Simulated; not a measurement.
# Ca_Mg (site 2) in CaMg3Si4O12 (C2), charge +1, part 2 of 2

Aim: the structure, spin and electronic states of Ca_Mg (site 2) in CaMg3Si4O12 (C2) with charge +1. The model is a cell of 80 host atoms with 1 Mg taken out and 1 Ca put in.

Plane-wave PAW DFT, PBEsol; relaxation and single points of a defect supercell at fixed charge in a uniform background.

So far: The structure; Geometry, PBEsol.

### 3. Single point

Level of this step: plane-wave PAW DFT, PBEsol; single point of a charged defect supercell on the structure relaxed with PBEsol.

The relaxed structure is kept and the sampling changed to a 2×2×2 shifted mesh. This run also reports how far each state near the gap is spread, and the spin density at the nuclei.

The sampling is now a 2×2×2 shifted mesh.

qp1_M1.point/input.yaml reads:

```yaml
crystal:
  checkpoint: "../qp1_M1.relax.run"
  host: checkpoint
total_charge: 1
basis:
  ecutwfc: 420
  xc_grid: 2
hamiltonian:
  xc: pbesol
kpoints:
  mp_grid: { grid: [2, 2, 2], shift: [0.5, 0.5, 0.5] }
magnetization:
  spin_polarized: true
  initial_magnetization: 1
  spin_locking: { lock_magnetization: hard }
scf:
  occupations: { method: fermi_dirac, width: 0.01 }
  max_iter: 80
output:
  forces: true
  eigenvalues: true
  charged_corrections:
    epsilon: [[2.95, 0.0, 0.03], [0.0, 2.96, 0.0], [0.03, 0.0, 3.03]]
    static_epsilon: [[8.32, 0.0, -0.49], [0.0, 8.02, 0.0], [-0.49, 0.0, 7.21]]
    defect_position: [0.372296, 0.627704, 0.372296]
  eigenstates: { localisation: true }
  populations: true
  efg: {}
  band_densities: [{ bands: [v1, v1] }, { bands: [c1, c1] }]
  write_density: true
  write_potential: true
  volumetric_format: npy
  elf: true
checkpoint:
  read: "../qp1_M1.relax.run"
  write: "../qp1_M1.point.run"
  compress: false
  write_wavefunctions: false
  write_every: 100000
```

The run is started by

```sh
dft run input.yaml --threads 4 --pin off --max-ram 7536MiB --backend cpu --events-out ev --progress --plain --runs-dir out
```

Numbers of over 12 decimals in the logs are rounded to 6 here.

The log of the run:

```text
[...]
crystal.checkpoint: the structure is that of <dir>, a `relax` run, at its step 7: its result, under pbesol at a charge of 1 e; 80 atoms read, 0 with a starting moment; crystal.structure_sha256 for this input is
[...]
Crystal: 80 atoms, lattice volume = 867.851 Å³
Basis set: ecut = 420 eV, 16945 PW (Γ), exchange–correlation on 144×144×180 points (8 copies of the dense FFT grid, shifted against one another)
Bands: 336, of which v1, the nominal top of the filled ones, is band 256 counted from 1 (255 counted from 0)
Symmetry: 1 space group operations
[...]
k-points: 4 of 8 (time reversal used)
[...]
Stability of the state it starts from, as read at its close in the collinear treatment: not read negative (Ritz values of 1 − χ₀K, real part plus size of imaginary part, from 1.0 to 1.1, by its mixing steps under no symmetry); [...]
Starting moments: Σ|m| = 1 μB on 80 of 80 sites; this step starts from the density that it was given
[...]
iter 1 solved again at ethr=7.97e-6 eV; its pass at ethr=3.10e-3 eV (dr2=4.07e-2 eV) is discarded
[...]
SCF iter  13: F=-66984.399315 eV  HF=-66984.399315 eV  |F-HF|=1.12e-9  |Δ(HF+E_count)|=  1.16e-10  Δρ=4.08e-7 (↑4.08e-7 ↓3.44e-7)  dr2=2.40e-9  dr2_m=3.98e-10  M=1.000 μB ∫|m|=1.079 μB  ethr=9.04e-12  ⟨swp⟩=6.0  Hψ=12056  notcnv=0
SCF 1 converged in 13 iterations: F = -66984.399315 eV  dr2 = 2.40e-9
[...]
SCF converged after 13 iterations
[...]
Magnetization: 1.0000 μB (256.0000 up, 255.0000 down)
Absolute magnetization: 1.0796 μB (∫|ρ↑−ρ↓|, with the PAW one-centre terms)
[...]
Per-site moments (μB) at R_I (Å): [(-0.000274723, 0.943824), (-0.000217676, 0.943227), (-0.000228048, 0.944089), [... 77 left out ...]
Free energy (F): -66984.399315 eV
[...]
Internal energy: -66984.394028 eV  (E = F + TS)
E sigma→0 (E₀):  -66984.396672 eV
Entropy (-TS):   -0.005287 eV (-0.066 meV/atom)
Fermi energy:    5.720572 (↑ 8.368089, ↓ 5.720572) eV
[...]
--- Forces (eV/Å), atoms counted from 1 ---
  atom   1  Ca     0.00115408    -0.00592242    -0.00043668
  atom   2  Ca     0.01393845     0.00950621     0.02754233
  [... 4 atoms left out ...]
  atom   7  Mg     0.01665019    -0.02719292     0.00833847
  [... 5 atoms left out ...]
  atom  13  Ca     0.00130341     0.01712185    -0.00179017
  [... 29 atoms left out ...]
  atom  43  O     -0.01265081     0.00709054    -0.00193295
  [... 2 atoms left out ...]
  atom  46  O      0.01465308     0.01258423     0.00708377
  [... 3 atoms left out ...]
  atom  50  O     -0.02034111    -0.01739208     0.02867502
  [... 4 atoms left out ...]
  atom  55  O      0.03366090    -0.02586126    -0.02630387
  [... 9 atoms left out ...]
  atom  65  O     -0.00047488    -0.01204169    -0.01893962
  [... 3 atoms left out ...]
  atom  69  O     -0.01057327    -0.01263101     0.01695709
  [... 3 atoms left out ...]
  atom  73  O     -0.00433920    -0.03273864    -0.01246576
  [... 3 atoms left out ...]
  atom  77  O      0.01455172    -0.02887879     0.01555875
  [... 3 atoms left out ...]
  max |Σ_I F_I| component: 2.83e-5 eV/Å
--- PAW observables at the nuclei: V_zz in 10²¹ V/m², potentials from the cell's mean, atoms counted from 1 ---
  [... 12 lines on atoms farther from the defect left out ...]
  atom   7  Mg V_zz =    -0.691080   η = 0.8716   by run symmetry: allowed
            electrostatic potential = -1103.352363 V   contact ρ = 7761.393223 e/Å³   contact ρ_s (e/Å³): all electrons -0.013422, valence -0.012991
  [... 10 lines on atoms farther from the defect left out ...]
  atom  13  Ca V_zz =    +3.972776   η = 0.6071   by run symmetry: allowed
[...]
atom  43  O  V_zz =    +4.795951   η = 0.2326   by run symmetry: allowed
[...]
atom  46  O  V_zz =    +4.805436   η = 0.2347   by run symmetry: allowed
[...]
atom  50  O  V_zz =    +4.242621   η = 0.5618   by run symmetry: allowed
[...]
atom  55  O  V_zz =    +4.251710   η = 0.5705   by run symmetry: allowed
[...]
atom  65  O  V_zz =    +7.932904   η = 0.2287   by run symmetry: allowed
[...]
atom  69  O  V_zz =    +7.934171   η = 0.2240   by run symmetry: allowed
[...]
atom  73  O  V_zz =    +7.688696   η = 0.1281   by run symmetry: allowed
[...]
atom  77  O  V_zz =    +7.714472   η = 0.1264   by run symmetry: allowed
[...]
F Makov-Payne    = n/a  (the rows are of the electrons' constant alone; dft place-levels tells what screens the charge)
[...]
--- Band table (eV; the first three rows and the last of 8) ---
[...]
[... further k-points left out ...]
--- Löwdin populations: 80 sites ---
  site symbol       q [e]    m [muB]
     0     Ca      8.2367    -0.0004
     1     Ca      8.2388    -0.0003
  [... 4 atoms left out ...]
     6     Mg      8.3984    -0.0007
  [... 5 atoms left out ...]
    12     Ca      8.2399    -0.0004
  [... 29 atoms left out ...]
    42      O      7.0385     0.0035
  [... 2 atoms left out ...]
    45      O      7.0386     0.0032
  [... 3 atoms left out ...]
    49      O      6.9558     0.0772
  [... 4 atoms left out ...]
    54      O      6.9554     0.0783
  [... 9 atoms left out ...]
    64      O      6.8280     0.0029
  [... 3 atoms left out ...]
    68      O      6.8279     0.0030
  [... 3 atoms left out ...]
    72      O      6.8284     0.0044
  [... 3 atoms left out ...]
    76      O      6.8285     0.0043
  [... 3 atoms left out ...]
  spilling = 0.011619 (of n_electrons = 511.000000)
--- Band densities, each state counted as filled ---
  window                                       electrons  max residual (eV)  cut levels
  bands: [v1, v1]                    1.000000 + 1.000000             2.5e-6           0
  bands: [c1, c1]                    1.000000 + 1.000000             2.3e-5           0
```

The job ended after 5.5 min (4 threads of Arm Neoverse V1, shared host; peak memory 5.7 GiB; 20 min of CPU time).

Under PBEsol at a 2×2×2 shifted mesh the largest force component on this structure is 0.08 eV/Å.

States next to the filling edge at the first k-point, on the run's own zero (eigenstates.tsv). The participation number counts the atoms that a state is spread over, of 80; bands count from 0.

```
spin  band  energy (eV)  occupation  participation  largest share on  share
down   248        5.501        1.00           26.1               O55   0.09
down   249        5.517        1.00           24.3               O50   0.10
down   250        5.571        1.00           22.4               O59   0.10
down   251        5.613        1.00           31.6               O59   0.08
down   252        5.667        0.99           16.0               O57   0.10
down   253        5.691        0.95           14.4               O55   0.13
down   254        5.731        0.26           17.3               O64   0.12
down   255        5.769        0.01           16.2               O50   0.11
down   256       11.070        0.00           61.5              Mg16   0.04
down   257       12.278        0.00           23.2              Mg16   0.16
down   258       12.506        0.00           20.8              Mg15   0.15
  up   250        5.514        1.00           21.3               O59   0.09
  up   251        5.560        1.00           26.1               O59   0.08
  up   252        5.568        1.00           20.1               O62   0.13
  up   253        5.575        1.00           17.7               O49   0.11
  up   254        5.635        1.00           22.0               O61   0.10
  up   255        5.646        1.00           25.8               O50   0.08
  up   256       11.063        0.00           61.6              Mg16   0.04
  up   257       12.269        0.00           23.4              Mg16   0.16
  up   258       12.497        0.00           21.0              Mg15   0.15
  up   259       12.777        0.00           39.1               Ca2   0.07
  up   260       12.824        0.00           27.1              Ca13   0.15
```

Löwdin populations of the atoms near the centre, and their excess over far atoms of the same element, which can also hold differences between inequivalent host sites (the log counts sites from 0):

```
atom  distance from the centre (Å)  electrons  excess
Ca13                          0.40      8.240   0.001
 O46                          2.02      7.039   0.073
 O43                          2.03      7.038   0.073
 O55                          2.28      6.955  -0.010
 O50                          2.29      6.956  -0.010
 O73                          2.84      6.828  -0.137
 O77                          2.84      6.829  -0.137
 O65                          2.96      6.828  -0.138
```

The largest moments in the atoms' spheres: O60 0.06, O55 0.06, O50 0.05, O64 0.05, O63 0.05, O59 0.04 μB.

Isotropic hyperfine couplings from the contact spin densities (Fermi contact term with core polarisation, no dipolar part), the largest:

```
atom  isotope  distance from the centre (Å)  contact spin density (e/Å³)  A (MHz)
Si21     29Si                          3.21                      -0.0297      3.9
Si17     29Si                          3.22                      -0.0296      3.9
Si28     29Si                          5.96                      -0.0252      3.3
Si32     29Si                          5.97                      -0.0245      3.2
Si31     29Si                          5.33                      -0.0214      2.8
Si27     29Si                          3.17                      -0.0204      2.7
Si26     29Si                          5.33                      -0.0204      2.7
Si30     29Si                          3.16                      -0.0200      2.6
Si24     29Si                          3.98                      -0.0189      2.5
Si20     29Si                          3.97                      -0.0184      2.4
```

Spin density in the ac plane at fractional y = 0.628, through the centre, with atoms of Ca and Mg and Si and O within 0.45 Å of it.

Ten even steps from '0' (-0.26 × 1e-3 e/Å³) to '9' (4.87 × 1e-3 e/Å³), each cell a mean:
```
12421000000000000145200000000
01110000000000000011100000000
00000000000000000000000000000
00000000000000000000000000000
00011110000000000000000000000
00013421000000000000001243100
00001320000000000000000146211
00000000000000000000000001021
00000000000000000000000000000
00000000000000000000000000000
00000000010000000000000000000
12310000011110000232000000000
11210000000000000279410000000
00000000000000000013210000000
00000000000000000000000000000
00000000000000000000000000000
00001100000000001100000000000
00002421000000001110001254100
00000220000000000000000158311
00000000000000000000000001011
00000000000000000000000000001
00000000000000000000000000000
10000000010000000000000000000
13310000011000000121000000001
```
Columns run along a (10.3 Å), rows up along c (13.2 Å). Atoms in or near the plane, at fractional coordinates: Ca at (0.90, 0.40), Ca at (0.90, 0.90), Ca at (0.35, 0.35), Mg at (0.37, 0.87), Si at (0.30, 0.11), Si at (0.30, 0.60), O at (0.06, 0.46), O at (0.06, 0.96).

Electrostatic potential energy in the ac plane at fractional y = 0.628, through the centre, with atoms of Ca and Mg and Si and O within 0.45 Å of it. With pseudopotentials it is smooth inside the atoms' cores, unlike the true potential.

Ten even steps from '0' (-40 eV) to '9' (12 eV), each cell a mean:
```
63479999888899999976899877889
99899998744689999986799741257
89999998610048999999999840004
78999999851016898999999984113
89998899987667886689999999877
99996348999999999889999987899
99999646899999999999999984369
99999863368999999999999997458
68999861004899999999999997413
37899986314799999999999998520
57899999865799999999999999875
32599999985699999999999999998
73379999899999999986899877889
99899987556899999987799731258
89999986200379999999999840004
78999998400048998999999974113
89999889863357997689999999877
99998447998888999889999987899
99999755899999999999999984369
99999863358999999999999997458
68999861004899999999999997313
37999986324799999999999998510
57899999865799999999999999875
33699999985589999999999999998
```
Columns run along a (10.3 Å; values clipped at the 3rd and 97th percentile), rows up along c (13.2 Å). Atoms in or near the plane, at fractional coordinates: Ca at (0.90, 0.40), Ca at (0.90, 0.90), Ca at (0.35, 0.35), Mg at (0.37, 0.87), Si at (0.30, 0.11), Si at (0.30, 0.60), O at (0.06, 0.46), O at (0.06, 0.96).

ELF in the ac plane at fractional y = 0.628, through the centre, with atoms of Ca and Mg and Si and O within 0.45 Å of it. It is the smooth field of the valence electrons, not physical close to the nuclei.

Ten even steps from '_' (0.01) to '@' (0.85), each cell a mean:
```
@@@@@@@@##::____..==##%%%%++..__--##@@@@@@**....====::..++
--##%%%%**::______::::::::..____..==%%@@@@%%::::@@@@@@##::
::__..::..______..==----::__..::::..::++****::..%%@@@@@@%%
++____::--::..____::======..--##%%**--......____::##@@@@@@
::__--%%@@@@%%++..____....__==%%@@@@@@++..__..--==--::====
____::##@@@@@@%%++..________::**%%@@@@##::__::##@@@@%%++::
::____--**@@@@@@##::__________..::==++==..__..++%%@@@@@@##
==..____..==####**--..::::..__________________..==%%@@@@%%
--..______............::::..________________..::::--++++++
--::..______..--++**++--....________________..----::....::
@@%%++::____..--##@@@@%%==..______....________..::....==%%
@@@@@@##--____::++%%@@@@%%==____--++****==..__________--%%
@@@@@@@@##..____..--**%%%%++..__--##@@@@@@**....====::..++
--##%%%%**..__==##**==::::..____..==%%@@@@##::--@@@@@@##::
::__..::..____**@@@@@@%%--__..::::..::++**++::..%%@@@@@@%%
++____::--::..::%%@@@@@@%%..--##%%**--......____::##@@@@@@
..__::##@@@@%%==..++%%@@##::::%%@@@@@@++..__..--==--::--==
____..**@@@@@@@@**....::::____++%%@@@@##::__::##@@@@%%++::
::____..++%%@@@@%%--____________::==++==::__..++%%@@@@@@##
==..____..--**##**--..::::..__________________..==%%@@@@%%
--..______............::--::________________....::--++++++
--::..______..--++****--::..________________..----::....::
@@%%++::____..--##@@@@%%++..______......______..::....==%%
@@@@@@##--____::**@@@@@@%%==____--**##**==..__________==%%
```
Columns run along a (10.3 Å), rows up along c (13.2 Å). Atoms in or near the plane, at fractional coordinates: Ca at (0.90, 0.40), Ca at (0.90, 0.90), Ca at (0.35, 0.35), Mg at (0.37, 0.87), Si at (0.30, 0.11), Si at (0.30, 0.60), O at (0.06, 0.46), O at (0.06, 0.96).

From the caveats of place-levels on the PBEsol run of this state at a 2×2×2 shifted mesh, each cut to its opening words:

- charge +1 (1 μB): it parts from the run at its places by a charge that spreads by about 3.4 Å along one vector (1.5 Å or more is wide), by its potential at epsilon [[2.95, 0, [...]
- charge +1 (1 μB): a band-filling correction moves a carrier to the host's band edge, which changes its energy by -0.198 eV
- charge +1 (1 μB): its displacements don't fall off away from the defect: farther atoms stand 0.029 Å off the host's places

### 4. Results

- charge: +1
- total moment: 1.00 μB, locked in the input
- energy gained in the first finished relaxation of this state as set up: 3.68 eV, from the randomly displaced start
- largest displacement from the ideal sites: 0.40 Å
- neighbours of Ca13: O 2.33, O 2.33, O 2.33, O 2.33, O 2.52, O 2.53 Å
- move of Ca13 off its site: 0.40 Å
- states at the filling edge: filled in part
- largest moment in an atom's sphere: 0.06 μB on O60; 3 others come within a tenth of that

**Reading.** At charge +1 the cell relaxes by 3.68 eV from its start (a figure that depends in part on that start) in its first finished relaxation; after the last one (PBEsol) atoms stand up to 0.40 Å from the ideal sites. place-levels (PBEsol) holds charge +1 at 1 μB, and puts (+1/0) at 0.00 eV (with band filling) above the valence top, with a gap of 4.79 eV. The energy fell by 3.679 eV from the randomly displaced start; against the sites as typed, Ca13 ends farthest off, by 0.40 Å, once the mean shift is taken out. Against a neutral run at the same places, place-levels reads the difference in charge as wide (3.40 Å where it is widest against the cell, wide from 1.53 Å); the carrier so read can be that of either run. Under PBEsol at a 2×2×2 shifted mesh, some levels at the filling edge are filled in part, under a smearing of 0.01 eV. Under PBEsol at a 2×2×2 shifted mesh, the place-levels run that reads this state adds a band-filling term of -0.20 eV, which it does where it finds carriers beyond a band edge of the host. Under PBEsol the spin or a carrier reads as spread out; as far as it is, those hyperfine couplings shrink as the cell grows and aren't those of a centre alone. What this leaves open: PBEsol makes the gap too small and tends to spread out bound carriers.

[Logs are printed without paths, hosts, clocks, repeated set-up lines and the standing remarks that a program may print on its own settings, such as how far it seeks lower states.]

[Hosts, paths, dates, database ids (printed as entryN), source tags and the programs' standing remarks are cut or masked in the printed files.]

[A defect's name tells the site on which it was built; relaxed atoms can leave that site.]

[For some hosts the program warned that the k-mesh of the response run may be too coarse for force constants and the static dielectric constant; such warnings are not shown here.]
